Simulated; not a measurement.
# Simulated XPS, UPS and emission spectra of Li2O, part 3 of 4

Aim: the valence spectrum of Li2O from He I to hard X-rays, and which orbitals make each feature.

DFT, PBE, plane-wave PAW, default files, scalar-relativistic (the session's first sound run).

So far. Step 3 (With PBEsol): At this level the gap is 4.84 eV on the path. Step 5 (With r²SCAN): At this level the gap is 5.71 eV on the path.

### Step 6. A coarser DOS mesh

This step: DFT, PBE, plane-wave PAW, default files, scalar-relativistic.

A coarser mesh is cheaper; this run shows what it does to the DOS. The DOS is also smeared by Gaussians here, in place of tetrahedra.

The input, input.yaml:

```yaml
crystal:
  lattice:
    - [0.0, 2.305, 2.305]
    - [2.305, 0.0, 2.305]
    - [2.305, 2.305, 0.0]
  atoms:
    - { symbol: O, position: [0.0, 0.0, 0.0] }
    - { symbol: Li, position: [0.75, 0.75, 0.75] }
    - { symbol: Li, position: [0.25, 0.25, 0.25] }
kpoints:
  mp_grid: { grid: [10, 10, 10] }
scf:
  occupations: { method: fermi_dirac, width: 0.02 }
  n_extra_bands: 10
hamiltonian:
  xc: pbe
  pseudopotentials: { kind: paw }
output:
  forces: true
  stress: true
  dos:
    projected: true
    de: 0.05
    e_range: [-28, 12]
    nscf_kmesh: { grid: [10, 10, 10] }
    method: { smearing: { sigma: 0.1, scheme: gaussian } }
```

Command:

```sh
$ dft run input.yaml --threads 2 --pin off --max-ram 4096MiB --backend cpu --events-out ev --progress --plain --runs-dir out
```

Numbers of over 12 decimals in the logs are rounded to 6 here.

Log:

```text
[...]
Crystal: 3 atoms, lattice volume = 24.493 Å³
Basis set: ecut = 420 eV, 531 PW (Γ), exchange–correlation on 48×48×48 points (8 copies of the dense FFT grid, shifted against one another)
Bands: 16, of which v1, the nominal top of the filled ones, is band 6 counted from 1 (5 counted from 0)
Symmetry: 48 space group operations
[...]
k-points: 47 of 1000
[...]
SCF iter   1: F=—  HF=-979.862034 eV  |F-HF|=—  |Δ(HF+E_count)|=         —  Δρ=4.92e-4  dr2=9.77e-6  ethr=1.77e-3  ⟨swp⟩=5.4  Hψ=3483  notcnv=0  defer=22
[...]
SCF iter   6: F=-979.862093 eV  HF=-979.862093 eV  |F-HF|=5.68e-13  |Δ(HF+E_count)|=  1.35e-10  Δρ=8.34e-8  dr2=7.20e-13  ethr=1.00e-12  ⟨swp⟩=4.1  Hψ=2874  notcnv=0
SCF 1 converged in 6 iterations: F = -979.862093 eV  dr2 = 7.20e-13
[...]
SCF converged after 6 iterations
Free energy (F): -979.862093 eV
[...]
Internal energy: -979.862093 eV  (E = F + TS)
E sigma→0 (E₀):  -979.862093 eV
Fermi energy:    5.481385 eV
[...]
--- Stress (GPa, compression-positive) ---
        0.847779       0.000000       0.000000
        0.000000       0.847779       0.000000
        0.000000      -0.000000       0.847779
  P = ⅓ Tr σ = 0.8478 GPa (8.478 kbar)
--- Band table (eV; the first three rows and the last of 47) ---
  k-point 0: bands = [... 2 lower, -12.4790, 2.9729, 2.9729, 2.9729, 8.2851, 14.9530, 14.9530, 14.9530, ... 6 higher]
  k-point 1: bands = [... 2 lower, -12.4596, 2.6321, 2.9262, 2.9262, 8.5603, 14.9731, 15.0995, 15.0995, ... 6 higher]
  k-point 2: bands = [... 2 lower, -12.4071, 1.8466, 2.8067, 2.8067, 9.2549, 14.9016, 15.3707, 15.3707, ... 6 higher]
  k-point 46: bands = [... 2 lower, -12.1987, 1.1796, 1.4454, 1.5116, 9.8622, 13.8328, 16.9706, 17.3395, ... 6 higher]
```

Elapsed: 1.4 s, on 2 threads of Intel Xeon 6975P-C (Granite Rapids), shared host; peak memory 0.35 GiB; 1.9 s of CPU time.

Numbers from this step:

```yaml
free_energy: -979.8621 eV
fermi_energy: 5.481 eV
pressure: 0.8478 GPa
gap_on_the_k_mesh: 5.004 eV
share_of_occupied_states_in_no_projected_shell: 0.0187 of the occupied states in the window
```

Maxima picked by a test of local sharpness, so broad peaks and shoulders can be missing; peaks within 0.45 eV of a curve's cut are left out. Valence peaks, by row:

| photon energy (eV) | binding energy (eV) | height (% of the maximum within 13 eV) | main shell | its share (%) |
| --- | --- | --- | --- | --- |
| 21.2 | 0.8416 | 100 | O 2p | 99.33 |
| 100 | 15.24 | 26.37 | O 2s | 98.98 |
| 100 | 0.8416 | 100 | O 2p | 99.47 |
| 600 | 15.24 | 181.3 | O 2s | 99.75 |
| 600 | 0.8416 | 100 | O 2p | 97.43 |
| 1487 | 15.24 | 426.9 | O 2s | 99.85 |
| 1487 | 0.8416 | 100 | O 2p | 94.27 |
| 9252 | 15.24 | 1067 | O 2s | 99.93 |
| 9252 | 1.242 | 52.59 | O 2p | 66.73 |
| 9252 | 0.8416 | 52.05 | O 2p | 73.8 |

Spectra as before, but with a recipe of its own (widths, and in some runs the light), which changes peak heights and what is resolved: Gaussian 0.15 eV, Lorentzian 0.2 eV plus 0.08 times the binding energy, unpolarised light, analyser at 60°, Fermi edge at 77 K; some photon energies differ too.

Side by side:

| quantity | this run | base run | difference |
| --- | --- | --- | --- |
| gap on the k-mesh (eV) | 5.0043 | 5.0043 | -2.7e-15 |

### Step 7. Another volume

A changed volume shows how band widths and levels follow the bond length.

The cell differs from the one that the last finished run ended in (a 3.260 → 3.344 Å, b 3.260 → 3.344 Å, c 3.260 → 3.344 Å).

The input, input.yaml:

```yaml
crystal:
  lattice:
    - [0.0, 2.3648967343, 2.3648967343]
    - [2.3648967343, 0.0, 2.3648967343]
    - [2.3648967343, 2.3648967343, 0.0]
  atoms:
    - { symbol: O, position: [0.0, 0.0, 0.0] }
    - { symbol: Li, position: [0.75, 0.75, 0.75] }
    - { symbol: Li, position: [0.25, 0.25, 0.25] }
kpoints:
  mp_grid: { grid: [10, 10, 10] }
  band_path:
    path:
      - [[0.0, 0.0, 0.0], [0.5, 0.0, 0.5], [0.625, 0.25, 0.625]]
      - [[0.375, 0.375, 0.75], [0.0, 0.0, 0.0], [0.5, 0.5, 0.5], [0.5, 0.25, 0.75], [0.5, 0.0, 0.5]]
    npoints: 15
scf:
  occupations: { method: fermi_dirac, width: 0.02 }
  n_extra_bands: 10
hamiltonian:
  xc: pbe
  pseudopotentials: { kind: paw }
output:
  forces: true
  stress: true
  dos:
    projected: true
    de: 0.05
    e_range: [-28, 12]
    nscf_kmesh: { grid: [16, 16, 16] }
  fatbands: true
```

Log:

```text
[...]
Crystal: 3 atoms, lattice volume = 26.452 Å³
Basis set: ecut = 420 eV, 531 PW (Γ), exchange–correlation on 48×48×48 points (8 copies of the dense FFT grid, shifted against one another)
Bands: 16, of which v1, the nominal top of the filled ones, is band 6 counted from 1 (5 counted from 0)
Symmetry: 48 space group operations
[...]
k-points: 47 of 1000
[...]
SCF iter   1: F=—  HF=-979.836632 eV  |F-HF|=—  |Δ(HF+E_count)|=         —  Δρ=4.93e-4  dr2=2.10e-5  ethr=1.77e-3  ⟨swp⟩=5.6  Hψ=3477  notcnv=0  defer=33
[...]
SCF iter   6: F=-979.836710 eV  HF=-979.836710 eV  |F-HF|=8.64e-12  |Δ(HF+E_count)|=  2.62e-10  Δρ=2.39e-7  dr2=1.62e-11  ethr=1.00e-12  ⟨swp⟩=4.2  Hψ=2881  notcnv=0
SCF 1 converged in 6 iterations: F = -979.836710 eV  dr2 = 1.62e-11
[...]
SCF converged after 6 iterations
Free energy (F): -979.836710 eV
[...]
Internal energy: -979.836710 eV  (E = F + TS)
E sigma→0 (E₀):  -979.836710 eV
Fermi energy:    4.864222 eV
[...]
--- Stress (GPa, compression-positive) ---
       -4.644889      -0.000000       0.000000
       -0.000000      -4.644889       0.000000
       -0.000000       0.000000      -4.644889
  P = ⅓ Tr σ = -4.6449 GPa (-46.449 kbar)
--- Band table (eV; the first three rows and the last of 47) ---
  k-point 0: bands = [... 2 lower, -12.8647, 2.4648, 2.4648, 2.4648, 7.2281, 14.0013, 14.0013, 14.0013, ... 6 higher]
  k-point 1: bands = [... 2 lower, -12.8460, 2.1400, 2.4216, 2.4216, 7.5087, 13.9901, 14.1357, 14.1357, ... 6 higher]
  k-point 2: bands = [... 2 lower, -12.7957, 1.4015, 2.3135, 2.3135, 8.2069, 13.8442, 14.3874, 14.3874, ... 6 higher]
  k-point 46: bands = [... 2 lower, -12.5960, 0.8356, 1.0182, 1.1031, 9.0838, 12.7332, 15.6312, 15.9216, ... 6 higher]
```

It took 1.1 s on 2 threads; peak memory 0.35 GiB.

This step gave:

```
free energy                                    : -979.8367 eV
Fermi energy                                   : 4.864 eV
pressure                                       : -4.645 GPa
gap on the k-mesh                              : 4.763 eV
share of occupied states in no projected shell : 0.0192 of the occupied states in the window
gap on the path                                : 4.763 eV
least direct gap on the path                   : 4.763 eV
```

Electronic bands along the path, in eV, zero at the valence-band maximum; v1 is the highest filled band, c1 the lowest empty one:

```
          point     v3     v2     v1    c1
              Γ   0.00   0.00   0.00  4.76
0.47 of the way  -0.96  -0.61  -0.61  5.73
              X  -1.54  -1.27  -1.27  4.85
0.47 of the way  -1.52  -1.45  -1.20  5.24
              U  -1.86  -1.44  -0.99  6.33
      jump to K  -1.86  -1.44  -0.99  6.33
0.53 of the way  -1.50  -0.66  -0.18  6.43
              Γ   0.00   0.00   0.00  4.76
0.47 of the way  -1.33  -0.19  -0.19  6.03
              L  -2.60  -0.41  -0.41  8.76
0.53 of the way  -2.26  -0.99  -0.78  7.56
              W  -1.66  -1.40  -1.40  6.92
0.47 of the way  -1.50  -1.50  -1.31  5.80
              X  -1.54  -1.27  -1.27  4.85
```

Of the projections kept (O s, O p, Li s, not projected), the largest for each band there; the rest of the weight can lie on other orbitals:

| point | v3 | v2 | v1 | c1 |
| --- | --- | --- | --- | --- |
| Γ | O p 0.99 | O p 0.99 | O p 0.99 | Li s 0.68 |
| X | O p 0.87 | O p 0.95 | O p 0.95 | not projected 1.00 |
| U | O p 0.87 | O p 0.88 | O p 0.95 | not projected 0.94 |
| K | O p 0.87 | O p 0.88 | O p 0.95 | not projected 0.94 |
| Γ | O p 0.99 | O p 0.99 | O p 0.99 | Li s 0.68 |
| L | O p 0.77 | O p 0.98 | O p 0.98 | Li s 0.72 |

The electronic bands as a text plot (rows in eV):

```
    8.5 |                                        ++++
    8.0 |                                       +    +
    7.6 |                   +++                +      ++
    7.1 |                  +   +              +         +++
    6.6 |                 +     +            +             ++
    6.2 |                +       +          +
    5.7 |    +++++      +         +       ++                 +
    5.2 |  ++     ++   +           ++    +                    ++
    4.7 |++         +++              ++++                       +
    4.3 |
    3.8 |
    3.3 |
    2.8 |
    2.4 |
    1.9 |
    1.4 |
    0.9 |
    0.5 |
    0.0 |****                    ************
   -0.5 |  ****             *********    *   *********
   -0.9 |     *****     **** **** *       **         ****
   -1.4 |       *************    *          *           *********
   -1.9 |                ********            **         ***
   -2.4 |                                      *********
         Γ           X  U|K            Γ         L        W     X
```

The DOS has structure finer than the step of the table below, so its rows give means over 1 eV, whole bins alone (the curve runs from -16.8 to 14.4 eV). Peaks (eV: height): total -15.1: 14.8, -1.2: 3.82, 12.8: 2.97; O 2p -2.0: 1.89, -0.5: 3.51; Li 2s -15.1: 1.09, 7.5: 0.365, 9.8: 0.569, 12.9: 1.06; Li 2p* 7.1: 0.454, 11.9: 2.07, 12.7: 1.95; O 2s -15.1: 13.6.

* holds the states left over by the projection beside any projected weight of its own. DOS against E, zero at the valence-band maximum; means over each step; values in states/eV/cell:

```csv
E (eV),total,O 2p,Li 2s,Li 2p*,O 2s
-16,0,0,0,0,0
-15,2.00,1.5e-4,0.207,0,1.79
-14,0,0,0,0,0
-13,0,0,0,0,0
-12,0,0,0,0,0
-11,0,0,0,0,0
-10,0,0,0,0,0
-9,0,0,0,0,0
-8,0,0,0,0,0
-7,0,0,0,0,0
-6,0,0,0,0,0
-5,0,0,0,0,0
-4,0,0,0,0,0
-3,0.0404,0.0315,0.00858,3.2e-4,7.2e-5
-2,1.64,1.34,0.242,0.0424,0.0125
-1,3.31,3.08,0.137,0.0904,0.00913
0,1.01,0.978,0.00759,0.0205,9.3e-4
1,0,0,0,0,0
2,0,0,0,0,0
3,0,0,0,0,0
4,0,0,0,0,0
5,0.145,0.00747,0.0534,0.0675,0.0166
6,0.664,0.0716,0.286,0.240,0.0658
7,0.870,0.109,0.340,0.379,0.0421
8,0.316,0.0467,0.162,0.0976,0.00947
9,0.0604,0.00188,0.0467,0.00826,0.00357
10,0.911,0.0189,0.405,0.462,0.0241
11,0.708,0.0207,0.222,0.459,0.00695
12,1.86,0.0495,0.405,1.41,0.00186
13,2.28,0.124,0.877,1.27,0.00656
```

Maxima picked by a test of local sharpness, so broad peaks and shoulders can be missing; peaks within 0.45 eV of a curve's cut are left out. Valence peaks, by row:

```
photon energy (eV)  binding energy (eV)  height (% of the maximum within 13 eV)  main shell  its share (%)
              21.2               0.7921                                     100        O 2p          99.46
              40.8                15.14                                   8.186        O 2s          95.92
              40.8               0.7921                                     100        O 2p          99.67
                60                15.14                                   14.75        O 2s          98.16
                60               0.7921                                     100        O 2p          99.68
              1487                15.14                                   401.5        O 2s          99.86
              1487               0.8421                                     100        O 2p          96.24
              5415                15.14                                    1263        O 2s          99.92
              5415               0.8921                                     100        O 2p          88.15
```

Spectra as before, but with a recipe of its own (widths, and in some runs the light), which changes peak heights and what is resolved: Gaussian 0.6 eV, Lorentzian 0.1 eV plus 0.05 times the binding energy, unpolarised light, analyser at 45°, Fermi edge at 20 K; some photon energies differ too.

The two runs compared:

```csv
quantity,this run,base run,difference
gap on the path (eV),4.7633,5.0043,-0.241
least direct gap on the path (eV),4.7633,5.3122,-0.549
gap on the k-mesh (eV),4.7633,5.0043,-0.241
```

One result that differs is the least direct gap on the path, 4.76 eV against 5.31 eV.

### Step 8. Other settings

This step: DFT, PBE, plane-wave PAW, default files, scalar-relativistic; changed: scf.occupations.method = "tetrahedron_uncorrected", basis.ecutwfc = "800 eV".

Some settings are changed to see whether the read-outs move.

The input, input.yaml:

```yaml
crystal:
  lattice:
    - [0.0, 2.305, 2.305]
    - [2.305, 0.0, 2.305]
    - [2.305, 2.305, 0.0]
  atoms:
    - { symbol: O, position: [0.0, 0.0, 0.0] }
    - { symbol: Li, position: [0.75, 0.75, 0.75] }
    - { symbol: Li, position: [0.25, 0.25, 0.25] }
kpoints:
  mp_grid: { grid: [10, 10, 10] }
scf:
  occupations: { method: tetrahedron_uncorrected }
  n_extra_bands: 10
hamiltonian:
  xc: pbe
  pseudopotentials: { kind: paw }
output:
  forces: true
  stress: true
  dos:
    projected: true
    de: 0.05
    e_range: [-28, 12]
    nscf_kmesh: { grid: [18, 18, 18] }
basis:
  ecutwfc: "800 eV"
```

Log:

```text
[...]
Crystal: 3 atoms, lattice volume = 24.493 Å³
Basis set: ecut = 800 eV, 1243 PW (Γ), exchange–correlation on 64×64×64 points (8 copies of the dense FFT grid, shifted against one another)
Bands: 16, of which v1, the nominal top of the filled ones, is band 6 counted from 1 (5 counted from 0)
Symmetry: 48 space group operations
[...]
k-points: 47 of 1000
[...]
SCF iter   1: F=—  HF=-979.868676 eV  |F-HF|=—  |Δ(HF+E_count)|=         —  Δρ=7.70e-4  dr2=2.25e-5  ethr=1.77e-3  ⟨swp⟩=5.7  Hψ=3527  notcnv=0  defer=26
[...]
SCF iter   6: F=-979.868568 eV  HF=-979.868568 eV  |F-HF|=3.70e-8  |Δ(HF+E_count)|=   1.51e-7  Δρ=1.55e-5  dr2=4.68e-8  ethr=8.33e-10  ⟨swp⟩=4.6  Hψ=3143  notcnv=0
SCF 1 converged in 6 iterations: F = -979.868568 eV  dr2 = 4.68e-8
[...]
SCF converged after 6 iterations
Free energy (F): -979.868568 eV
[...]
Internal energy: -979.868568 eV  (E = F + TS)
E sigma→0 (E₀):  -979.868568 eV
Fermi energy:    2.973919 eV
[...]
--- Stress (GPa, compression-positive) ---
        0.825000       0.000000       0.000000
        0.000000       0.825000       0.000000
        0.000000      -0.000000       0.825000
  P = ⅓ Tr σ = 0.8250 GPa (8.250 kbar)
--- Band table (eV; the first three rows and the last of 47) ---
  k-point 0: bands = [... 2 lower, -12.4781, 2.9739, 2.9739, 2.9739, 8.2858, 14.9520, 14.9520, 14.9520, ... 6 higher]
  k-point 1: bands = [... 2 lower, -12.4587, 2.6323, 2.9263, 2.9263, 8.5610, 14.9722, 15.0985, 15.0985, ... 6 higher]
  k-point 2: bands = [... 2 lower, -12.4061, 1.8466, 2.8070, 2.8070, 9.2555, 14.9010, 15.3699, 15.3699, ... 6 higher]
  k-point 46: bands = [... 2 lower, -12.1974, 1.1795, 1.4453, 1.5115, 9.8624, 13.8327, 16.9702, 17.3393, ... 6 higher]
```

The job ended after 1.8 s (2 threads; peak memory 0.42 GiB).

This step gave:

| Quantity | Value |
| --- | --- |
| free energy | -979.8686 eV |
| Fermi energy | 2.974 eV |
| pressure | 0.8250 GPa |
| gap on the k-mesh | 5.003 eV |
| share of occupied states in no projected shell | 0.0188 of the occupied states in the window |

The two runs compared:

```
              quantity  this run  base run  difference
gap on the k-mesh (eV)    5.0035    5.0043     -8.2e-4
```

The gap on the k-mesh moves by 0.00 eV at most against the base run, so this change doesn't matter for them.

(Continued in part 4 of 4.)

[Logs are printed without paths, hosts, clocks, repeated set-up lines and the standing remarks that a program may print on its own settings, such as how far it seeks lower states.]

[Hosts, paths, dates, database ids (printed as entryN), source tags and the programs' standing remarks are cut or masked in the printed files.]

[Maps of the electrostatic potential energy from the program leave out the sawtooth potential of an applied field or a dipole correction, so their vacuum need not be flat; work functions include it.]

[Peak lists hold at most the 14 tallest peaks of each spectrum; further lines can be left out.]
